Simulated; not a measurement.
# ZnH2S2 (model structure): convergence and level of theory in optics, part 2 of 2

How far do the settings move the optical read-outs of ZnH2S2 (model structure)? The structure is a model built here, which may or may not match a known phase.

DFT, PBE, plane-wave PAW, default files, scalar-relativistic, independent-particle optical response without local fields.

So far. Step 4 (Line width, 0.3 eV): The static polarisability stays at 1.62 Å, the least direct gap stays at 3.75 eV, the onset goes from 3.77 to 3.80 eV and the strongest peak goes from 7.80 to 7.96 eV, at about the same cost. Step 5 (Uniaxial strain, x +4.0 %): The static polarisability goes from 1.62 to 1.65 Å, the least direct gap goes from 3.75 to 3.57 eV, the onset goes from 3.77 to 3.65 eV and the strongest peak goes from 7.80 to 7.74 eV, at 1.7 times the base run's time.

## (7) Functional PBEsol

The cell stays as it is, so only the potential changes with the functional.

This step: DFT, PBEsol, plane-wave PAW, default files, scalar-relativistic, independent-particle optical response without local fields.

File input.yaml:

```yaml
crystal:
  lattice:
    - [3.741854719, -0.9051240989, 0.0]
    - [0.9534493689, 3.7298338668, 0.0]
    - [0.0, 0.0, 18.78]
  atoms:
    - { symbol: Zn, position: [-0.1607028097, 0.1607028097, 0.5] }
    - { symbol: S, position: [0.3378773994, 0.2012861761, 0.427217168] }
    - { symbol: S, position: [0.7987138239, 0.6621226006, 0.572782832] }
    - { symbol: H, position: [0.3428675981, -0.1243059882, 0.399381214] }
    - { symbol: H, position: [1.1243059882, 0.6571324019, 0.600618786] }
kpoints:
  mp_grid: { grid: [7, 7, 1] }
scf:
  occupations: { method: fixed }
hamiltonian:
  xc: pbesol
  pseudopotentials: { kind: paw }
output:
  optics:
    e_range: [0, 10]
    de: 0.05
    sigma: 0.1
    nscf_kmesh: { grid: [10, 10, 1] }
    bands: { spectra_wanted_up_to: 10 }
```

Launch:

```bash
$ dft run input.yaml --threads 4 --pin off --max-ram 8192MiB --backend cpu --events-out ev --progress --plain --runs-dir out
```

Numbers of over 12 decimals in the logs are rounded to 6 here.

Log:

```text
[...]
Crystal: 5 atoms, lattice volume = 278.310 Å³
Basis set: ecut = 420 eV, 5479 PW (Γ)
Bands: 18, of which v1, the nominal top of the filled ones, is band 13 counted from 1 (12 counted from 0)
[...]
k-points: 16 of 49 (time reversal used)
[...]
SCF 1 converged in 10 iterations: F = -5083.919576 eV  dr2 = 3.25e-12
[...]
SCF converged after 10 iterations
Free energy (F): -5083.919576 eV
[...]
Fermi energy:    -3.719803 eV
[...]
(head of the table of spectra)
# eps_inf(xx yy zz) = 2.113536 2.107867 1.932318
# eps_inf_bands = all
# eps_inf_summed_bands(xx yy zz) = 2.085352 2.079684 1.900683
# eps_inf_completed(xx yy zz) = 2.113536 2.107867 1.932318
# k_sum = mesh_cells
# eps2_relative_error = 0.0019
# eps_inf_relative_error = 0.0047
# f_sum_n_eff(xx yy zz) = 13.588977 13.591840 13.222220 of n_electrons = 26.000000
# f_sum_n_eff_momentum_only(xx yy zz) = 15.825353 15.832082 15.353439
# n_bands = 38
# n_bands_set_by = photon_energy
# valid_up_to_ev = 13.940919
# evaluated_top_ev = 29.300000
# all_electron_strengths = true
# band_completion = completed
# lanczos_steps = 10
# wanted_up_to_ev = 10.000000
# change_inside_cells = 0.0009 (estimated)
```

Elapsed: 12 s, on 4 threads of Intel Xeon 6975P-C (Granite Rapids), shared host; peak memory 0.92 GiB; 46 s of CPU time.

Numbers from this step:

| Item | Value |
| --- | --- |
| static polarisability along x | 1.664 Å |
| onset (0.5 % absorbance, or the direct gap if higher) | 3.710 eV |
| strongest absorbance peak | 7.884 eV |
| peak absorbance | 14.39 % |
| least direct gap on the mesh | 3.695 eV |
| spectra valid up to | 13.94 eV |
| program's estimate of the k-sum error in Im epsilon | 0.19 % |
| electrons in the f-sum | 13.59 |

The absorbance of the free sheet, E ∥ x has structure finer than the step of the table below, so its rows give means over 0.25 eV, whole bins alone (the curve runs from 0 to 10 eV). Peaks (eV: height): base run 4.850: 10.7, 6.250: 11.7, 6.600: 11.5, 7.800: 13.9; functional PBEsol 4.800: 11.0, 6.200: 12.2, 6.600: 11.7, 7.900: 14.4.

The runs together, line E ∥ x. The absorbance of the free sheet, E ∥ x by photon energy; means over each step:

```csv
photon energy (eV),base run (%),functional PBEsol (%)
3.25,0,0
3.50,0.00514,0.0275
3.75,0.400,0.575
4.00,0.879,1.02
4.25,1.82,2.13
4.50,3.23,3.85
4.75,7.86,9.27
5.00,9.22,8.92
5.25,8.17,8.27
5.50,7.37,7.47
5.75,8.06,8.20
6.00,9.11,9.64
6.25,11.0,11.1
6.50,10.4,10.7
6.75,10.8,10.7
7.00,9.96,9.95
7.25,9.98,10.6
7.50,9.25,10.6
7.75,13.0,13.8
8.00,13.3,13.3
8.25,12.0,11.6
8.50,10.8,10.1
8.75,9.46,8.89
9.00,8.39,8.25
9.25,8.94,9.47
9.50,10.0,9.95
9.75,9.50,10.0
```

The static polarisability goes from 1.62 to 1.66 Å, the least direct gap goes from 3.75 to 3.69 eV, the onset goes from 3.77 to 3.71 eV and the strongest peak goes from 7.80 to 7.88 eV, at about the same cost.

## (8) Coarser mesh, 6×6×1

A change of the response mesh tests the sum over the zone.

This step: DFT, PBE, plane-wave PAW, default files, scalar-relativistic, independent-particle optical response without local fields.

Edit input.yaml of step 7 so:

```diff
@@ -16,3 +16,3 @@
 hamiltonian:
-  xc: pbesol
+  xc: pbe
   pseudopotentials: { kind: paw }
@@ -23,3 +23,3 @@
     sigma: 0.1
-    nscf_kmesh: { grid: [10, 10, 1] }
+    nscf_kmesh: { grid: [6, 6, 1] }
     bands: { spectra_wanted_up_to: 10 }
```

Log:

```text
[...]
Crystal: 5 atoms, lattice volume = 278.310 Å³
Basis set: ecut = 420 eV, 5479 PW (Γ)
Bands: 18, of which v1, the nominal top of the filled ones, is band 13 counted from 1 (12 counted from 0)
[...]
k-points: 16 of 49 (time reversal used)
[...]
SCF 1 converged in 10 iterations: F = -5156.920467 eV  dr2 = 1.60e-12
[...]
SCF converged after 10 iterations
Free energy (F): -5156.920467 eV
[...]
Fermi energy:    -3.706060 eV
[...]
(head of the table of spectra)
# eps_inf(xx yy zz) = 2.083570 2.078195 1.917717
# eps_inf_bands = all
# eps_inf_summed_bands(xx yy zz) = 2.054612 2.049240 1.885578
# eps_inf_completed(xx yy zz) = 2.083570 2.078195 1.917717
# k_sum = mesh_cells
# eps2_relative_error = 0.0016
# eps_inf_relative_error = 0.0053
# f_sum_n_eff(xx yy zz) = 13.552166 13.555548 13.169391 of n_electrons = 26.000000
# f_sum_n_eff_momentum_only(xx yy zz) = 15.774365 15.781725 15.283794
# n_bands = 38
# n_bands_set_by = photon_energy
# valid_up_to_ev = 13.956927
# evaluated_top_ev = 29.250000
# all_electron_strengths = true
# band_completion = completed
# lanczos_steps = 10
# wanted_up_to_ev = 10.000000
# change_inside_cells = 0.0016 (estimated)
```

It took 6.9 s on 4 threads; peak memory 0.83 GiB; 25 s of CPU time.

This step gave:

- static polarisability along x: 1.619 Å
- onset (0.5 % absorbance, or the direct gap if higher): 3.773 eV
- strongest absorbance peak: 7.802 eV
- peak absorbance: 13.87 %
- least direct gap on the mesh: 3.755 eV
- spectra valid up to: 13.96 eV
- program's estimate of the k-sum error in Im epsilon: 0.16 %
- electrons in the f-sum: 13.55

The absorbance of the free sheet, E ∥ x has structure finer than the step of the table below, so its rows give means over 0.25 eV, whole bins alone (the curve runs from 0 to 10 eV). Peaks (eV: height): base run 4.850: 10.7, 6.250: 11.7, 6.600: 11.5, 7.800: 13.9; coarser mesh, 6×6×1 4.850: 10.7, 6.250: 11.7, 6.600: 11.5, 7.800: 13.9.

The runs together, line E ∥ x. Absorbance of the free sheet, E ∥ x against photon energy; means over each step:

```csv
photon energy (eV),base run (%),"coarser mesh, 6×6×1 (%)"
3.25,0,0
3.50,0.00514,0.00514
3.75,0.400,0.400
4.00,0.879,0.879
4.25,1.82,1.82
4.50,3.23,3.23
4.75,7.86,7.86
5.00,9.22,9.21
5.25,8.17,8.18
5.50,7.37,7.37
5.75,8.06,8.06
6.00,9.11,9.11
6.25,11.0,11.0
6.50,10.4,10.4
6.75,10.8,10.8
7.00,9.96,9.96
7.25,9.98,9.98
7.50,9.25,9.25
7.75,13.0,13.0
8.00,13.3,13.3
8.25,12.0,12.0
8.50,10.8,10.8
8.75,9.46,9.46
9.00,8.39,8.39
9.25,8.94,8.94
9.50,10.0,10.0
9.75,9.50,9.50
```

The static polarisability stays at 1.62 Å, the least direct gap stays at 3.75 eV, the onset stays at 3.77 eV and the strongest peak stays at 7.80 eV, in 57 % of the base run's time.

## (9) The ladder

Missteps, static runs and runs along another axis are left out of this table.

Times are for 4 threads of Intel Xeon 6975P-C (Granite Rapids), shared host. The runs compared:

```csv
no.,run,static polarisability along x (Å),least direct gap on the mesh (eV),"onset (0.5 % absorbance, or the direct gap if higher) (eV)",strongest absorbance peak (eV),time,memory (GiB)
1,spectrum,1.619,3.755,3.773,7.802,12 s,0.93
2,"line width, 0.3 eV",1.620,3.755,3.795,7.962,12 s,0.91
3,"uniaxial strain, x +4.0 %",1.647,3.568,3.649,7.745,21 s,1.2
4,functional PBEsol,1.664,3.695,3.710,7.884,12 s,0.92
5,"coarser mesh, 6×6×1",1.619,3.755,3.773,7.802,6.9 s,0.83
```

## (10) Outcome

```
static polarisability along x                         : 1.62 Å
onset (0.5 % absorbance, or the direct gap if higher) : 3.77 eV
strongest absorbance peak                             : 7.80 eV
peak absorbance                                       : 13.9 %
```

What this shows: The static polarisability, missteps apart, moves most in “functional PBEsol” (+3 %) and “uniaxial strain, x +4.0 %” (+2 %). It changes by under 1 % in “line width, 0.3 eV” and “coarser mesh, 6×6×1”. In the base run the highest peak of the absorbance is 13.9 % of normally incident light, at 7.80 eV (E ∥ x, up to 10 eV). Across the runs of step 9 the static polarisability along x runs from 1.62 Å (spectrum) to 1.66 Å (functional PBEsol), while the wall time spans a factor of 3.0. Excitons and phonon-assisted transitions are missing, and so are local fields; PBE gaps are as a rule too small, which pulls the onset down and the polarisability up. In the base run ε includes the program's bounded estimate of what the bands above those summed add. In the base run the cell is 18.8 Å high, and the in-plane polarisability is (ε − 1) times that height over 4π; a run in another cell uses its own height.

[Logs are printed without paths, hosts, clocks, repeated set-up lines and the standing remarks that a program may print on its own settings, such as how far it seeks lower states.]

[Hosts, paths, dates, database ids (printed as entryN), source tags and the programs' standing remarks are cut or masked in the printed files.]
